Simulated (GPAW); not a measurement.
Consider VInO4 (Cmcm).

```cif
data_structure
_symmetry_space_group_name_H-M 'P 1'
_symmetry_Int_Tables_number 1
_cell_length_a 5.1527
_cell_length_b 5.1527
_cell_length_c 6.5920
_cell_angle_alpha 90.000
_cell_angle_beta 90.000
_cell_angle_gamma 111.969
_cell_volume 162.31
loop_
_atom_site_label
_atom_site_type_symbol
_atom_site_fract_x
_atom_site_fract_y
_atom_site_fract_z
_atom_site_occupancy
In1 In 0.00000 0.00000 0.50000 1
In2 In 0.00000 0.00000 0.00000 1
V3 V 0.36258 0.63742 0.75000 1
V4 V 0.63742 0.36258 0.25000 1
O5 O 0.26200 0.21940 0.25000 1
O6 O 0.73800 0.78060 0.75000 1
O7 O 0.21940 0.26200 0.75000 1
O8 O 0.78060 0.73800 0.25000 1
O9 O 0.74970 0.25030 0.45660 1
O10 O 0.25030 0.74970 0.95660 1
O11 O 0.25030 0.74970 0.54340 1
O12 O 0.74970 0.25030 0.04340 1
```

Absorber: atom 3, with 2 O at 1.67 Å and 2 O at 1.79 Å (distorted tetrahedral, site symmetry m2m). Method: GPAW, LDA + U (V 4 eV), full core hole (charged cell), 12-atom cell with 5.2 Å between holes, 3×3×3 k points, dipole transitions, Gaussian full width 1.01 eV up to 4 eV, rising linearly to 3.5 eV at 25 eV.

**Question.** What does the V K edge look like?

Main maxima up to 30 eV above the zero (height): 1.5 eV (3.49), 5.2 eV (0.32) and 19.7 eV (2.52). A K edge sees empty p states, which here mix into the lowest empty bands, so that weight starts at the zero. The total-energy difference plus the lowest empty eigenvalue puts the zero at 5448.25 eV. The tabulated edge of the element is 5465 eV. The functional and the charged cell's background leave an error in such absolute values: in the free atom LDA prices this hole 14.0 eV below PBE (computed apart), and PBE is itself good to a few eV.

The V K spectrum (energy from the lowest empty level; intensity scaled to a mean of 1 over the first 20 eV; polarised curves are means over the symmetry-equivalent atoms):

| E (eV) | isotropic | ε ∥ x | ε ∥ y | ε ∥ z |
| --- | --- | --- | --- | --- |
| -2.00 | 0.00 | 0.00 | 0.00 | 0.00 |
| -1.25 | 0.00 | 0.00 | 0.00 | 0.00 |
| -0.50 | 0.02 | 0.01 | 0.03 | 0.02 |
| 0.25 | 0.27 | 0.28 | 0.39 | 0.13 |
| 1.00 | 2.18 | 1.38 | 2.48 | 2.68 |
| 1.75 | 2.91 | 1.07 | 2.34 | 5.33 |
| 2.50 | 0.38 | 0.15 | 0.32 | 0.66 |
| 3.25 | 0.15 | 0.11 | 0.16 | 0.19 |
| 4.00 | 0.11 | 0.10 | 0.11 | 0.12 |
| 4.75 | 0.25 | 0.21 | 0.28 | 0.26 |
| 5.50 | 0.29 | 0.20 | 0.18 | 0.50 |
| 6.25 | 0.11 | 0.11 | 0.05 | 0.18 |
| 7.00 | 0.11 | 0.10 | 0.12 | 0.11 |
| 7.75 | 0.26 | 0.19 | 0.31 | 0.27 |
| 8.50 | 0.42 | 0.41 | 0.46 | 0.39 |
| 9.25 | 0.46 | 0.50 | 0.50 | 0.38 |
| 10.00 | 0.51 | 0.51 | 0.65 | 0.36 |
| 10.75 | 0.67 | 0.72 | 0.85 | 0.43 |
| 11.50 | 0.72 | 0.83 | 0.84 | 0.50 |
| 12.25 | 0.73 | 0.90 | 0.83 | 0.46 |
| 13.00 | 0.93 | 1.27 | 1.03 | 0.48 |
| 13.75 | 1.19 | 1.65 | 1.25 | 0.65 |
| 14.50 | 1.26 | 1.54 | 1.37 | 0.87 |
| 15.25 | 1.24 | 1.19 | 1.45 | 1.07 |
| 16.00 | 1.35 | 1.18 | 1.53 | 1.35 |
| 16.75 | 1.62 | 1.53 | 1.57 | 1.75 |
| 17.50 | 1.91 | 1.95 | 1.64 | 2.13 |
| 18.25 | 2.18 | 2.38 | 1.92 | 2.25 |
| 19.00 | 2.42 | 2.87 | 2.35 | 2.06 |
| 19.75 | 2.52 | 3.25 | 2.62 | 1.71 |
| 20.50 | 2.42 | 3.32 | 2.54 | 1.40 |
| 21.25 | 2.18 | 3.06 | 2.21 | 1.26 |
| 22.00 | 1.92 | 2.63 | 1.84 | 1.28 |
| 22.75 | 1.71 | 2.19 | 1.59 | 1.37 |
| 23.50 | 1.57 | 1.81 | 1.46 | 1.44 |
| 24.25 | 1.48 | 1.52 | 1.42 | 1.49 |
| 25.00 | 1.43 | 1.30 | 1.43 | 1.55 |
| 25.75 | 1.44 | 1.18 | 1.47 | 1.67 |
| 26.50 | 1.49 | 1.15 | 1.52 | 1.78 |
| 27.25 | 1.51 | 1.18 | 1.54 | 1.82 |
| 28.00 | 1.51 | 1.25 | 1.52 | 1.75 |
| 28.75 | 1.48 | 1.36 | 1.47 | 1.62 |
| 29.50 | 1.48 | 1.49 | 1.44 | 1.51 |
| 30.25 | 1.51 | 1.64 | 1.44 | 1.44 |
| 31.00 | 1.57 | 1.78 | 1.50 | 1.42 |
| 31.75 | 1.65 | 1.89 | 1.60 | 1.46 |

The hole lies in one spin channel, while the script sums the empty states of both and takes the lower zero; where the two channels are split, this blurs and shifts the curve. Quadrupole 1s→3d transitions, which feed the pre-edge, are not in the dipole spectrum. The starting moments shrank to 0.00 μB or less, so this is hardly a magnetic state. The holes are only 5.2 Å apart, so the shape is probably not converged with cell size; no larger cell was run here. The mesh is coarse (0.44 Å⁻¹ between points), so small maxima may be mesh ripples. Lifetime broadening is put in by hand, and intensities beyond about 20 eV depend on it and on the partial waves. The structure is a published determination, not relaxed.

Measured cost of the runs behind these results (GPAW, LDA+U, spin-polarised, VInO4, 12 atoms, cutoff 500 eV), all on 4 MPI ranks of Arm Neoverse V1, shared host:

| run | k-mesh | spectrum's k-mesh | empty bands | core hole | wall time |
| --- | --- | --- | --- | --- | --- |
| SCF | 3×3×2 | – | – | – | 55 s |
| core-level spectrum | 3×3×3 | 3×3×3 | 109 | FCH | 2.3 min |

[Banner, clock and machine lines of the logs are left out without a mark of their own.]

[Logs are printed without paths, hosts, clocks, repeated set-up lines and the standing remarks that a program may print on its own settings, such as how far it seeks lower states.]

[Hosts, paths, dates, database ids (printed as entryN), source tags and the programs' standing remarks are cut or masked in the printed files.]

[Lists of maxima count a maximum above −3 eV only where it reaches 4 % of the highest in the window and stands out from its surroundings by 2 % of it (1.5 % where it reaches 55 %); shoulders and weaker maxima are passed over, and of the rest the first, up to two pre-edge ones and the few strongest are named.]
